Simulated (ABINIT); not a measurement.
# LiBr (Fm-3m): G0W0 with ABINIT, start to end, part 3 of 3

How does a plane-wave GW calculation on LiBr (Fm-3m) run from the first input to the gap?

ABINIT 10.8.3; PBE and many-body steps on it, plane waves. Known limits of the many-body steps: not at the basis limit; no spin-orbit coupling; coarse k mesh.

So far. Step 4 (Empty states on the mesh, 4×4×4 mesh, 40 bands): On this mesh the gap is 4.938 eV. Step 5 (Screening, 4×4×4 mesh, 36 bands, screening to 108.8 eV): Local fields lower ε∞ by 15 %. On a Γ-centred mesh this coarse the value itself is usually too large, while a short band sum pulls it down.

### 6. Self-energy, 4×4×4 mesh, 36 bands, screening to 108.8 eV

The self-energy is evaluated for the states that the input lists, and the levels follow from it, in one-shot runs by the linearised quasiparticle equation.

This step: G0W0 on PBE, plane waves, norm-conserving pseudopotentials.

The input, run.abi:

```
acell 3*1.0 Angstrom
rprim 
  0.000000000000 2.750650000000 2.750650000000
  2.750650000000 0.000000000000 2.750650000000
  2.750650000000 2.750650000000 0.000000000000
ntypat 2
znucl 3 35
natom 2
typat 1 2
xred 
  0.000000000000 0.000000000000 0.000000000000
  0.500000000000 0.500000000000 0.500000000000
pp_dirpath "pseudos"
pseudos "Li.upf, Br.upf"
ecut 33
ngkpt 4 4 4
nshiftk 1
shiftk 0 0 0
kptopt 1
chksymbreak 0
istwfk *1
occopt 1
irdwfk 1
optdriver 4
nband 36
gwcalctyp 0
ecutsigx 33
symsigma 1
nkptgw 1
kptgw 
  0.0000000000 0.0000000000 0.0000000000
bdgw 
  3 9
ecuteps 4
irdscr 1
ppmodel 1
indata_prefix "in"
outdata_prefix "out"
tmpdata_prefix "tmp"
```

Command:

```
> OMP_NUM_THREADS=1 mpirun -n 4 abinit run.abi > log
```

Numbers of over 12 decimals in the logs are rounded to 6 here.

Output:

```text
.Version 10.8.3 of ABINIT. v10.8.2 released Aug 2026.

 Symmetries : space group Fm -3 m (#225); Bravais cF (face-center cubic)
[... echo of the input left out ...]
== DATASET  1 ==================================================================
-   mpi_nproc: 4, omp_nthreads: 1 (-1 if OMP is not activated)

--- !DatasetInfo
iteration_state: {dtset: 1, }
dimensions: {natom: 2, nkpt: 8, mband: 36, nsppol: 1, nspinor: 1, nspden: 1, mpw: 2637, }
cutoff_energies: {ecut:  33.0, pawecutdg:  -1.0, }
electrons: {nelect:   1.00000000E+01, charge:   0.00000000E+00, occopt:   1.00000000E+00, tsmear:   1.00000000E-02, }

 SIGMA: Calculation of the GW corrections

 Based on a program developped by R.W. Godby, V. Olevano, G. Onida, and L. Reining.
 Incorporated in ABINIT by V. Olevano, G.-M. Rignanese, and M. Torrent.
.Using double precision arithmetic ; gwpc =  8

[... cell and pseudopotentials left out ...]
--------------------------------------------------------------------------------

 ==== K-mesh for the wavefunctions ====
 Number of points in the irreducible wedge :     8
[... list of points left out ...]
 Together with 48 symmetry operations and time-reversal symmetry
 yields    64 points in the full Brillouin Zone.

 ==== Q-mesh for screening function ====
 Number of points in the irreducible wedge :     8
[... list of points left out ...]
 Together with 48 symmetry operations and time-reversal symmetry
 yields    64 points in the full Brillouin Zone.

 vcoul_init : cutoff-mode = AUXILIARY_FUNCTION
 q-points for optical limit:   1
     1)      0.000010    0.000020    0.000030
 setmesh: FFT mesh size selected  =    40x   40x   40
          total number of points  =        64000

 Number of electrons calculated from density =   10.0000; Expected =   10.0000
 average of density, n =  0.035601
 r_s =    1.8857
 omega_plasma =   18.2008 [eV]

 === KS Band Gaps ===
  >>>> For spin  1
   Minimum direct gap =   4.9381 [eV], located at k-point      :   0.0000  0.0000  0.0000
   Fundamental gap    =   4.9381 [eV], Top of valence bands at :   0.0000  0.0000  0.0000
                                       Bottom of conduction at :   0.0000  0.0000  0.0000
 SIGMA fundamental parameters:
 PLASMON POLE MODEL  1
 number of plane-waves for SigmaX                 2637
 number of plane-waves for SigmaC and W            113
 number of plane-waves for wavefunctions          2637
 number of bands                                    36
 number of independent spin polarizations            1
 number of spinorial components                      1
 number of k-points in IBZ                           8
 number of q-points in IBZ                           8
 number of symmetry operations                      48
 number of k-points in BZ                           64
 number of q-points in BZ                           64
 number of frequencies for dSigma/dE                 9
 frequency step for dSigma/dE [eV]                0.25
 number of omega for Sigma on real axis              0
 max omega for Sigma on real axis  [eV]           0.00
 zcut for avoiding poles [eV]                     0.10

 EPSILON^-1 parameters (SCR file):
 dimension of the eps^-1 matrix on file            113
 dimension of the eps^-1 matrix used               113
 number of plane-waves for wavefunctions          2637
 number of bands                                    36
 number of q-points in IBZ                           8
 number of frequencies                               2
 number of real frequencies                          1
 number of imag frequencies                          1

 matrix elements of self-energy operator (all in [eV])

 Perturbative Calculation

--- !SelfEnergy_ee
iteration_state: {dtset: 1, }
kpoint     : [   0.000,    0.000,    0.000, ]
spin       : 1
KS_gap     :    4.938
QP_gap     :    6.868
Delta_QP_KS:    1.930
data: !SigmaeeData |
     Band     E0 <VxcDFT>   SigX SigC(E0)      Z dSigC/dE  Sig(E)    E-E0       E
        3   0.621 -13.199 -16.749   2.272   0.811  -0.233 -14.235  -1.036  -0.415
        4   0.621 -13.199 -16.749   2.272   0.811  -0.233 -14.235  -1.036  -0.415
        5   0.621 -13.199 -16.749   2.272   0.811  -0.233 -14.235  -1.036  -0.415
        6   5.559  -8.498  -4.276  -3.162   0.842  -0.187  -7.605   0.893   6.453
        7  11.140  -8.410  -3.721  -3.349   0.833  -0.201  -7.294   1.116  12.256
        8  11.140  -8.410  -3.721  -3.349   0.833  -0.201  -7.294   1.116  12.256
        9  11.140  -8.410  -3.721  -3.349   0.833  -0.201  -7.294   1.116  12.256

== END DATASET(S) ==============================================================
================================================================================

 -outvars: echo values of variables after computation  --------
           etotal      0.0000000000E+00
            nband          36
             nkpt           8
          spgroup         225
 [... the other variables as echoed above ...]

 Calculation completed.
```

The job ended after 2.4 s (4 MPI ranks of Arm Neoverse V1, shared host; peak memory 0.14 GiB; 9.3 s of CPU time).

This step gave:

| Property | Result |
| --- | --- |
| G0W0 gap on the points computed | 6.868 eV |
| starting gap on the mesh | 4.938 eV |
| k of the valence top | 0, 0, 0 |
| k of the conduction bottom | 0, 0, 0 |
| Z at the valence top | 0.811 |
| Z at the conduction bottom | 0.842 |
| least direct G0W0 gap on the computed points | 6.868 eV |

The gap on the mesh goes from 4.94 eV to 6.87 eV, a correction of +1.93 eV.

Limits: finite bands, cutoff and mesh; no spin-orbit coupling; coarse k mesh. v1 is the top filled band, c1 the lowest empty one. The levels before and after the correction (eV, zero at the valence-band top of each column):

|  | conduction bottom | valence top |
| --- | --- | --- |
| Kohn-Sham | 4.94 | 0.00 |
| G0W0 | 6.87 | 0.00 |

|  | level | energy (eV) |
| --- | --- | --- |
| Kohn-Sham | Γ v3-v1 | 0.000 |
| Kohn-Sham | Γ c1 | 4.938 |
| Kohn-Sham | Γ c2-c4 | 10.519 |
| G0W0 | Γ v3-v1 | 0.000 |
| G0W0 | Γ c1 | 6.868 |
| G0W0 | Γ c2-c4 | 12.671 |

### 7. Where the time went

Times are wall times on 4 MPI ranks of Arm Neoverse V1, shared host, good to a factor of about two.

| step | time | share | memory (GiB) |
| --- | --- | --- | --- |
| ground state | 5.3 s | 23 % | 0.34 |
| bands along the symmetry lines | 6.4 s | 27 % | 0.32 |
| empty states on the mesh | 5.5 s | 24 % | 0.31 |
| screening | 3.5 s | 15 % | 0.47 |
| self-energy | 2.4 s | 10 % | 0.14 |

### 8. Outcome

| Item | Value |
| --- | --- |
| PBE gap | 4.93 eV, indirect (only 5 meV under the direct gap) |
| G0W0 gap on the mesh | 6.87 eV |
| GW settings | 4×4×4 mesh, 36 bands, screening to 108.8 eV, Godby-Needs plasmon pole |
| known limits | not at the basis limit; no spin-orbit coupling; coarse k mesh |

In words: G0W0 moves the gap on the mesh from 4.94 eV to 6.87 eV (+1.93 eV), with Z of 0.81 and 0.84 at the edges. Local fields lower the RPA ε∞ on this mesh from 3.95 to 3.34; a Γ-centred mesh this coarse tends to raise both, most where the direct gap is narrow, while a short band sum lowers them. Only 1 of the mesh's irreducible points was corrected, so a valley elsewhere could overtake. Bands and cutoff are finite, so the gap is not at the basis limit. The miss can reach some tenths of an eV and take either sign; the mesh is an error of its own. In the G0W0 run levels were corrected at 1 k point alone, so a gap called «on the mesh» is the least over those, and an edge elsewhere would be missed. The 4×4×4 mesh is coarse for this cell, which bears on the long-range parts of exchange and screening. The many-body steps are scalar-relativistic: spin-orbit coupling is not in them.

[Paths, hosts, dates, memory and timing lines, banners, echoed tables and standing remarks are left out of the program output.]

[Logs are printed without paths, hosts, clocks, repeated set-up lines and the standing remarks that a program may print on its own settings, such as how far it seeks lower states.]

[Runs of the session that timed out or met a known fault of the program may be left out.]

[Hosts, paths, dates, database ids (printed as entryN), source tags and the programs' standing remarks are cut or masked in the printed files.]

[G0W0 gaps are taken among the corrected bands and points alone; a level outside them can change the order at an edge.]

[Where the unnamed code stands beside ABINIT at settings called matched, ABINIT's density can come from a denser mesh and the files from another edition; pairs whose starting gaps differed by over 0.03 eV were left out, so agreement reads better than it is.]
